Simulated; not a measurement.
## NaF (Villiaumite, Fm-3m): phonons and vibrational spectra

Aim: the vibrations of NaF (Villiaumite, Fm-3m), their spectra, and whether the structure is stable.

Main program and level: unnamed code; DFT PBEsol, scalar-relativistic, plane waves, PAW.

The database entry behind the starting cell differs from later determinations by our own check (0.1 to 0.3 % short, probably kX units), so it need not match the best structure at ambient conditions.

### 1. Starting point

Symmetry: Fm-3m, No. 225, cubic system. Conventional cell: a = 4.620 Å, b = 4.620 Å, c = 4.620 Å, α = 90.00°, β = 90.00°, γ = 90.00°. Nearest to Na lie 6 F at 2.31 Å. Nearest to F lie 6 Na at 2.31 Å. Farther neighbours and most contacts between anions are not listed.

### 2. Relaxation

The cell and atoms are relaxed, since residual forces and stress would shift the frequencies.

Contents of input.yaml:

```yaml
crystal:
  lattice:
    - [0.0, 2.31, 2.31]
    - [2.31, 0.0, 2.31]
    - [2.31, 2.31, 0.0]
  atoms:
    - { symbol: Na, position: [0.0, 0.0, 0.0] }
    - { symbol: F, position: [0.5, 0.5, 0.5] }
kpoints:
  mp_grid: { grid: [8, 8, 8] }
hamiltonian:
  xc: pbesol
scf:
  occupations: { method: gaussian, width: 0.02 }
output:
  forces: true
  stress: true
  eigenvalues: true
  write_density: true
  write_potential: true
  elf: true
  volumetric_format: npy
relax:
  adjacent_minimum: "off"
  f_tol: 0.005
  max_steps: 80
  cell: { stress_tol: 0.05 }
```

Run with:

```sh
$ dft run input.yaml --threads 4 --pin off --max-ram 7168MiB --backend cpu --events-out ev --progress --plain --runs-dir out
```

Numbers of over 12 decimals in the logs are rounded to 6 here.

Log:

```text
Engine: dft, aarch64-unknown-linux-gnu
Pseudopotentials: kind: paw
Pseudopotential: Na, paw, valence charge 9, recommended cutoff 420 eV (normal), Na.paw
Pseudopotential: F, paw, valence charge 7, recommended cutoff 420 eV (normal), F.paw
Functional definition: PBEsol
  exchange = pbesol_x
  correlation = pbesol_c
Crystal: 2 atoms, lattice volume = 24.653 Å³
Basis set: ecut = 420 eV, 531 PW (Γ), exchange–correlation on 48×48×48 points (8 copies of the dense FFT grid, shifted against one another)
Bands: 12, of which v1, the nominal top of the filled ones, is band 8 counted from 1 (7 counted from 0)
Symmetry: 48 space group operations
Space group: Fm-3m (ITA 225), of the structure as read, at distance tolerance 2.9e-5 Å
k-points: 29 of 512
Non-local potential: Na, projectors of the file, l = 0: 3, l = 1: 2, l = 2: 1
Non-local potential: F, projectors of the file, l = 0: 2, l = 1: 2, l = 2: 1
PAW form: soft (Blöchl's): semilocal exchange-correlation on the pseudo side does not see the compensation charge
PAW frozen core: Na, regenerated for the run's functional, and the local potential with it (the file was generated under x = pbe(κ = 0.804, μ = 0.219515), c = pbe(β = 0.066725))
PAW frozen core: F, regenerated for the run's functional, and the local potential with it (the file was generated under x = pbe(κ = 0.804, μ = 0.219515), c = pbe(β = 0.066725))
PAW one-centre angular grid: Na, 110 points (default); XC on 64 Gauss nodes
PAW one-centre angular grid: F, 110 points (default); XC on 64 Gauss nodes
Initial density: superposition of atomic densities (neutral atoms: chi_scale 0, normalization atom), corrected by the library's trained network
Initial wavefunctions: pseudopotential atomic-orbital guess
Functional: x = pbesol(κ = 0.804, μ = 0.123457), c = pbesol(β = 0.046)
SCF iter   1: F=—  HF=-2278.929622 eV  |F-HF|=—  |Δ(HF+E_count)|=         —  Δρ=1.17e-2  dr2=2.03e-2  ethr=1.77e-3  ⟨swp⟩=5.9  Hψ=1950  notcnv=0
preconditioner: auto → none  [insulator: Δε(μ)=6.070 eV  Ē_g=26.160 eV  σ=0.020 eV  W_gap=1.00  n_scr=8 (ndim 8)  ℏωp=28.0 eV  f_vac=0.108  D(μ)=0.00/eV (n_scr^D=0)  ε∞_Penn≈2.1]
SCF iter   2: F=—  HF=-2278.923306 eV  |F-HF|=—  |Δ(HF+E_count)|=   6.32e-3  Δρ=5.00e-3  dr2=3.39e-3  ethr=1.27e-4  ⟨swp⟩=2.0  Hψ=799  notcnv=0
SCF iter   3: F=—  HF=-2278.922264 eV  |F-HF|=—  |Δ(HF+E_count)|=   1.04e-3  Δρ=4.70e-4  dr2=3.57e-5  ethr=2.12e-5  ⟨swp⟩=2.0  Hψ=548  notcnv=0
SCF iter   4: F=—  HF=-2278.922273 eV  |F-HF|=—  |Δ(HF+E_count)|=   8.57e-6  Δρ=1.11e-4  dr2=6.99e-7  ethr=2.23e-7  ⟨swp⟩=2.0  Hψ=580  notcnv=0
SCF iter   5: F=—  HF=-2278.922276 eV  |F-HF|=—  |Δ(HF+E_count)|=   3.02e-6  Δρ=4.53e-5  dr2=3.61e-7  ethr=4.37e-9  ⟨swp⟩=2.0  Hψ=550  notcnv=0
SCF iter   6: F=-2278.922276 eV  HF=-2278.922276 eV  |F-HF|=3.39e-9  |Δ(HF+E_count)|=   6.78e-8  Δρ=5.81e-6  dr2=5.77e-9  ethr=6.25e-10  ⟨swp⟩=5.1  Hψ=1850  notcnv=0
SCF 1 converged in 6 iterations: F = -2278.922276 eV  dr2 = 5.77e-9
  greatest PAW one-centre occupation: 0.999 electrons in one spin orbital (limit 2), on the Na atom at site 0 (counted from 0), in its partial waves of l = 0
relax step   1: F+E_penalty+E_count = -2278.92227574 eV  Δ(F+E_penalty+E_count) = +0.000e0 eV  max|allowed force component| = 5.555e-30 eV/Å  Δτ_max = 0.0000 Å  P = +0.290 GPa  Ω = 24.653 Å³  (6 SCF iters, dr2 threshold 1.00e-7 eV, accepted)
Crystal: 2 atoms, lattice volume = 24.702 Å³
Initial density: handed on by an earlier stage of this run
Initial wavefunctions: those handed on with the density
iter 1 solved again at ethr=5.01e-8 eV; its pass at ethr=3.10e-3 eV (dr2=8.02e-6 eV) is discarded
SCF iter   1: F=—  HF=-2278.922187 eV  |F-HF|=—  |Δ(HF+E_count)|=         —  Δρ=1.88e-4  dr2=8.93e-6  ethr=5.01e-8  ⟨swp⟩=2.3  Hψ=2363  notcnv=0
preconditioner: auto → none  [insulator: Δε(μ)=6.223 eV  Ē_g=26.242 eV  σ=0.020 eV  W_gap=1.00  n_scr=8 (ndim 8)  ℏωp=28.0 eV  f_vac=0.108  D(μ)=0.00/eV (n_scr^D=0)  ε∞_Penn≈2.1]
SCF iter   2: F=—  HF=-2278.922192 eV  |F-HF|=—  |Δ(HF+E_count)|=   5.75e-6  Δρ=1.41e-4  dr2=2.04e-6  ethr=5.01e-8  ⟨swp⟩=2.0  Hψ=539  notcnv=0
SCF iter   3: F=—  HF=-2278.922192 eV  |F-HF|=—  |Δ(HF+E_count)|=   4.90e-7  Δρ=3.89e-5  dr2=2.17e-7  ethr=1.27e-8  ⟨swp⟩=2.0  Hψ=436  notcnv=0
SCF iter   4: F=-2278.922192 eV  HF=-2278.922192 eV  |F-HF|=3.72e-10  |Δ(HF+E_count)|=   3.95e-8  Δρ=1.31e-5  dr2=2.12e-8  ethr=1.25e-9  ⟨swp⟩=7.9  Hψ=2161  notcnv=0
SCF 2 converged in 4 iterations: F = -2278.922192 eV  dr2 = 2.12e-8
relax step   2: F+E_penalty+E_count = -2278.92219190 eV  Δ(F+E_penalty+E_count) = +8.385e-5 eV  max|allowed force component| = 3.471e-29 eV/Å  Δτ_max = 0.0000 Å  P = +0.177 GPa  Ω = 24.702 Å³  energy of the carried Pulay correction = -1.558e-4 eV  (4 SCF iters, dr2 threshold 2.00e-7 eV, accepted)
Crystal: 2 atoms, lattice volume = 24.780 Å³
iter 1 solved again at ethr=1.31e-7 eV; its pass at ethr=3.10e-3 eV (dr2=2.09e-5 eV) is discarded
SCF iter   1: F=—  HF=-2278.921989 eV  |F-HF|=—  |Δ(HF+E_count)|=         —  Δρ=3.00e-4  dr2=2.31e-5  ethr=1.31e-7  ⟨swp⟩=2.2  Hψ=2361  notcnv=0
preconditioner: auto → none  [insulator: Δε(μ)=6.210 eV  Ē_g=26.216 eV  σ=0.020 eV  W_gap=1.00  n_scr=8 (ndim 8)  ℏωp=27.9 eV  f_vac=0.108  D(μ)=0.00/eV (n_scr^D=0)  ε∞_Penn≈2.1]
SCF iter   2: F=—  HF=-2278.921991 eV  |F-HF|=—  |Δ(HF+E_count)|=   1.82e-6  Δρ=2.25e-4  dr2=5.19e-6  ethr=1.31e-7  ⟨swp⟩=2.0  Hψ=532  notcnv=0
SCF iter   3: F=—  HF=-2278.921990 eV  |F-HF|=—  |Δ(HF+E_count)|=   1.22e-6  Δρ=6.36e-5  dr2=5.95e-7  ethr=3.24e-8  ⟨swp⟩=2.0  Hψ=436  notcnv=0
SCF iter   4: F=-2278.921990 eV  HF=-2278.921990 eV  |F-HF|=2.77e-9  |Δ(HF+E_count)|=   1.06e-7  Δρ=2.15e-5  dr2=6.03e-8  ethr=4.90e-10  ⟨swp⟩=5.9  Hψ=1818  notcnv=0
SCF 3 converged in 4 iterations: F = -2278.921990 eV  dr2 = 6.03e-8
relax step   3: F+E_penalty+E_count = -2278.92198961 eV  Δ(F+E_penalty+E_count) = +2.023e-4 eV  max|allowed force component| = 4.924e-29 eV/Å  Δτ_max = 0.0000 Å  P = +0.001 GPa  Ω = 24.780 Å³  energy of the carried Pulay correction = -4.014e-4 eV  (4 SCF iters, dr2 threshold 7.85e-8 eV, accepted)
Initial wavefunctions: pseudopotential atomic-orbital guess (no wavefunctions were taken with the density)
iter 1 solved again at ethr=4.37e-7 eV; its pass at ethr=3.10e-3 eV (dr2=7.00e-5 eV) is discarded
SCF iter   1: F=—  HF=-2278.922417 eV  |F-HF|=—  |Δ(HF+E_count)|=         —  Δρ=4.86e-5  dr2=1.46e-7  ethr=4.37e-7  ⟨swp⟩=2.7  Hψ=2818  notcnv=0
preconditioner: auto → none  [insulator: Δε(μ)=6.203 eV  Ē_g=26.217 eV  σ=0.020 eV  W_gap=1.00  n_scr=8 (ndim 8)  ℏωp=27.9 eV  f_vac=0.108  D(μ)=0.00/eV (n_scr^D=0)  ε∞_Penn≈2.1]
SCF iter   2: F=—  HF=-2278.922425 eV  |F-HF|=—  |Δ(HF+E_count)|=   8.53e-6  Δρ=2.71e-5  dr2=9.30e-8  ethr=9.14e-10  ⟨swp⟩=2.0  Hψ=580  notcnv=0
SCF iter   3: F=—  HF=-2278.922425 eV  |F-HF|=—  |Δ(HF+E_count)|=  5.74e-10  Δρ=1.32e-5  dr2=7.79e-9  ethr=5.81e-10  ⟨swp⟩=2.0  Hψ=434  notcnv=0
SCF iter   4: F=—  HF=-2278.922425 eV  |F-HF|=—  |Δ(HF+E_count)|=   8.84e-9  Δρ=4.16e-6  dr2=1.26e-9  ethr=4.87e-11  ⟨swp⟩=2.5  Hψ=594  notcnv=0
SCF iter   5: F=—  HF=-2278.922425 eV  |F-HF|=—  |Δ(HF+E_count)|=  8.43e-10  Δρ=1.33e-6  dr2=2.11e-10  ethr=7.87e-12  ⟨swp⟩=2.0  Hψ=551  notcnv=0
SCF iter   6: F=-2278.922425 eV  HF=-2278.922425 eV  |F-HF|=1.36e-12  |Δ(HF+E_count)|=  7.73e-12  Δρ=2.38e-7  dr2=6.82e-12  ethr=1.00e-12  ⟨swp⟩=3.7  Hψ=1548  notcnv=0
SCF 4 converged in 6 iterations: F = -2278.922425 eV  dr2 = 6.82e-12
relax step   4: F+E_penalty+E_count = -2278.92242508 eV  Δ(F+E_penalty+E_count) = -4.355e-4 eV  max|allowed force component| = 4.681e-29 eV/Å  Δτ_max = 0.0000 Å  P = +0.035 GPa  Ω = 24.780 Å³  stress off target by 3.47e-2 GPa  SCF on the basis re-selected at this cell (its energy is not comparable with the rows above)  (6 SCF iters)
basis re-selected at this cell: Δ(F+E_penalty+E_count) = -4.355e-4 eV, ΔP = +0.034 GPa vs the last step (what re-selecting the basis moved, of the pressure what is left beyond the Pulay correction that the steps carried, after the strain that the cell walked since its last selection, with what the two solves' SCF thresholds leave and, on support functions, any second-order correction that the steps lacked; it is no m [...]
SCF converged after 6 iterations
Free energy (F): -2278.922425 eV
Harris-Foulkes:  -2278.922425 eV  (|F-HF|=1.36e-12)
Internal energy: -2278.922425 eV  (E = F + TS)
E sigma→0 (E₀):  -2278.922425 eV
Fermi energy:    4.056790 eV
--- Per-component energies (eV) ---
  E_band       = -232.552241
  E_kinetic    = 328.477749
  E_local      = -1688.852304  (includes V_loc(G=0)·N_el)
  E_nonlocal   = 189.834096
  E_hartree    = 597.507463
  E_xc         = -118.096725
  E_vxc        = -152.459123  (∫ρ·V_xc dr)
  E_paw        = -447.020300  (= ΣΔE_a)
  E_vpaw       = -104.569566  (= ΣTr[D̂ρ^β])
  E_aug_tail   = 0.001978  (compensation charges beyond the density's cutoff)
  E_ewald      = -1140.871518
  E_core_change = 0.097136  (= ΣΔE_core)
  E_smearing   = -0.000000  (= −TS)
  E_closure    = 0.000000  (closes the sum)
  Σ components = -2278.922425   (vs F -2278.922425, Δ=0.00e0)
--- Forces (eV/Å), atoms counted from 1 ---
  atom   1  Na    -0.00000000     0.00000000     0.00000000
  atom   2  F      0.00000000     0.00000000     0.00000000
  max |Σ_I F_I| component: 9.15e-29 eV/Å
--- Stress (GPa, compression-positive) ---
        0.034705      -0.000000      -0.000000
       -0.000000       0.034705      -0.000000
       -0.000000      -0.000000       0.034705
  P = ⅓ Tr σ = 0.0347 GPa (0.347 kbar)
--- Band table (eV; the first three rows and the last of 29) ---
  k-point 0: bands = [... 4 lower, -17.8043, 0.9556, 0.9556, 0.9556, 7.1579, 19.8156, 19.8156, 19.8156]
  k-point 1: bands = [... 4 lower, -17.5968, 0.6536, 0.9172, 0.9172, 7.7083, 18.0432, 20.0569, 20.0569]
  k-point 2: bands = [... 4 lower, -17.3219, 0.0409, 0.8252, 0.8252, 9.0291, 15.9538, 20.5940, 20.5940]
  k-point 28: bands = [... 4 lower, -17.3601, 0.0641, 0.0641, 0.3745, 14.0206, 14.0206, 16.1510, 17.7800]
--- Relaxed structure (3 steps of the walk, 3 accepted, 1 SCFs on fresh bases) ---
  F+E_penalty+E_count = -2278.92242508 eV   max|allowed force component| = 4.681e-29 eV/Å   (the final SCF, on the basis selected at the relaxed cell)
  cell:  # Å, volume = 24.7804 Å³
    - [0, 2.313979, 2.313979]
    - [2.313979, 0, 2.313979]
    - [2.313979, 2.313979, 0]
  atoms:
    - { symbol: Na, position: [0, 0, 0] }
    - { symbol: F, position: [0.500000, 0.500000, 0.500000] }
```

Run time: 0.96 s. Hardware: 4 threads of Arm Neoverse V2, shared host; peak memory 0.27 GiB; 2.8 s of CPU time.

The steps of the relaxation:

```tsv
step	energy less that of the first step (eV)	largest force component (eV/Å)	pressure (GPa)	volume (Å³)
1	0.0000	0.0000	0.29	24.65
2	0.0001	0.0000	0.18	24.70
3	0.0003	0.0000	0.00	24.78
4*	-0.0001	0.0000	0.03	24.78
```

Relaxation steps marked * repeat the geometry before them on a plane-wave basis chosen anew for their cell, so energy and pressure can jump there.

Forces are held to the 48 operations that the run works with; a distortion that breaks them can't arise in this run.

```tsv
conventional cell, symmetrised	before	after	change
a (Å)	4.620	4.628	+0.2 %
b (Å)	4.620	4.628	+0.2 %
c (Å)	4.620	4.628	+0.2 %
volume (Å³/atom)	12.33	12.39	+0.5 %
```

The relaxed structure:

```xyz
2
Lattice="0.0000 2.3140 2.3140 2.3140 0.0000 2.3140 2.3140 2.3140 0.0000" Properties=species:S:1:pos:R:3 pbc="T T T"
Na    0.0000    0.0000    0.0000
F     2.3140    2.3140    2.3140
```

Numbers from this step:

```
pressure           : 0.03470 GPa
gap on the k-mesh  : 6.202 eV
volume per atom    : 12.39 Å³
direct gap on mesh : 6.202 eV
```

Valence density in the ac plane of the conventional cell at fractional y = 0.000, with atoms of Na and F within 0.2 Å of it. It is the smooth field of the valence electrons, not physical close to the nuclei.

Ten even steps from '_' (0 e/Å³) to '@' (18 e/Å³), each cell a mean:
```
##--______..--++::______..++
..__________....__________..
____________________________
____________________________
____________________________
::..________--==..________::
**::______..##@@==______..++
++::______..++##--______..--
..__________....__________..
____________________________
____________________________
____________________________
==..________::::..________--
@@==______..++**::______..##
```
Columns run along a (4.6 Å), rows up along c (4.6 Å), edges of the conventional cell, whose origin can differ from the input's. Atoms in or near the plane, at fractional coordinates: Na at (0.00, 0.00), Na at (0.50, 0.50), F at (0.50, 0.00), F at (0.00, 0.50).

Electrostatic potential energy in the ac plane of the conventional cell at fractional y = 0.000, with atoms of Na and F within 0.2 Å of it. With pseudopotentials it is smooth inside the atoms' cores, unlike the true potential.

Ten even steps from '_' (-61 eV) to '@' (8 eV), each cell a mean:
```
__--%%@@@@##----==@@@@@@**..
++##@@@@@@@@##**%%@@@@@@%%**
@@@@@@@@@@@@@@@@@@@@@@@@@@@@
@@@@@@@@@@@@@@@@@@@@@@@@@@@@
%%@@@@@@@@@@%%%%%%@@@@@@@@@@
==**@@@@@@##--::++%%@@@@%%==
--==%%@@@@++____::%%@@@@**--
--==@@@@@@**..__--%%@@@@##--
**%%@@@@@@%%**++##@@@@@@@@##
@@@@@@@@@@@@@@@@@@@@@@@@@@@@
@@@@@@@@@@@@@@@@@@@@@@@@@@@@
%%%%@@@@@@@@@@%%@@@@@@@@@@%%
::++%%@@@@%%====**@@@@@@##--
__::%%@@@@**----==%%@@@@++__
```
Columns run along a (4.6 Å; values clipped at the 3rd and 97th percentile), rows up along c (4.6 Å), edges of the conventional cell, whose origin can differ from the input's. Atoms in or near the plane, at fractional coordinates: Na at (0.00, 0.00), Na at (0.50, 0.50), F at (0.50, 0.00), F at (0.00, 0.50).

ELF in the ac plane of the conventional cell at fractional y = 0.000, with atoms of Na and F within 0.2 Å of it. It is the smooth field of the valence electrons, not physical close to the nuclei.

Ten even steps from '0' (0.01) to '9' (0.80), each cell a mean:
```
57306998992166
65105899972036
10002566530001
32100000000022
98510134200379
99820576620599
69931653640698
89921665730699
99720366510589
65300011000256
00000223210000
42003799851013
66205999982057
36406986993165
```
Columns run along a (4.6 Å), rows up along c (4.6 Å), edges of the conventional cell, whose origin can differ from the input's. Atoms in or near the plane, at fractional coordinates: Na at (0.00, 0.00), Na at (0.50, 0.50), F at (0.50, 0.00), F at (0.00, 0.50).

In this step the volume went from 12.33 to 12.39 Å³/atom.

### 3. Relaxing to small forces for the phonons

Phonons need a cell at rest on their own settings, so the relaxation is repeated with tight tolerances on forces and stress on the k mesh and occupations of the first response run.

Contents of input.yaml:

```yaml
crystal:
  lattice:
    - [0.0, 2.3139794874, 2.3139794874]
    - [2.3139794874, 0.0, 2.3139794874]
    - [2.3139794874, 2.3139794874, 0.0]
  atoms:
    - { symbol: Na, position: [0.0, 0.0, 0.0] }
    - { symbol: F, position: [0.5, 0.5, 0.5] }
kpoints:
  mp_grid: { grid: [8, 8, 8] }
hamiltonian:
  xc: pbesol
scf:
  occupations: { method: fixed }
output:
  forces: true
  stress: true
  eigenvalues: true
relax:
  adjacent_minimum: "off"
  f_tol: 0.001
  max_steps: 60
  cell: { stress_tol: 0.01 }
```

Log:

```text
[...]
Crystal: 2 atoms, lattice volume = 24.780 Å³
Basis set: ecut = 420 eV, 531 PW (Γ), exchange–correlation on 48×48×48 points (8 copies of the dense FFT grid, shifted against one another)
Bands: 12, of which v1, the nominal top of the filled ones, is band 8 counted from 1 (7 counted from 0)
Symmetry: 48 space group operations
[...]
k-points: 29 of 512
[...]
k-point 28: bands = [... 4 lower, -17.3659, 0.0602, 0.0602, 0.3704, 14.0120, 14.0120, 16.1396, 17.7683]
--- Relaxed structure (3 steps of the walk, 3 accepted, 1 SCFs on fresh bases) ---
[...]
cell:  # Å, volume = 24.7958 Å³
    - [0, 2.314457, 2.314457]
    - [2.314457, 0, 2.314457]
    - [2.314457, 2.314457, 0]
  atoms:
    - { symbol: Na, position: [0, 0, 0] }
    - { symbol: F, position: [0.5, 0.5, 0.5] }
[key lines of the parts left out:]
SCF converged after 7 iterations
Free energy (F): -2278.922442 eV
Fermi energy:    0.951023 eV
P = ⅓ Tr σ = 0.0049 GPa (0.049 kbar)
```

It took 0.89 s on 4 threads; peak memory 0.27 GiB.

Little changed from the start: no atom moved by 0.005 Å and no cell edge by 0.1 %.

Numbers from this step:

* pressure: 0.004910 GPa
* gap on the k-mesh: 6.199 eV
* volume per atom: 12.40 Å³
* direct gap on mesh: 6.199 eV

The forces vanish by symmetry and the pressure is 0.005 GPa, within the tolerances set. The cell now holds 12.40 Å³/atom.

[end of part 1 of 2]

[Logs are printed without paths, hosts, clocks, repeated set-up lines and the standing remarks that a program may print on its own settings, such as how far it seeks lower states.]

[Hosts, paths, dates, database ids (printed as entryN), source tags and the programs' standing remarks are cut or masked in the printed files.]
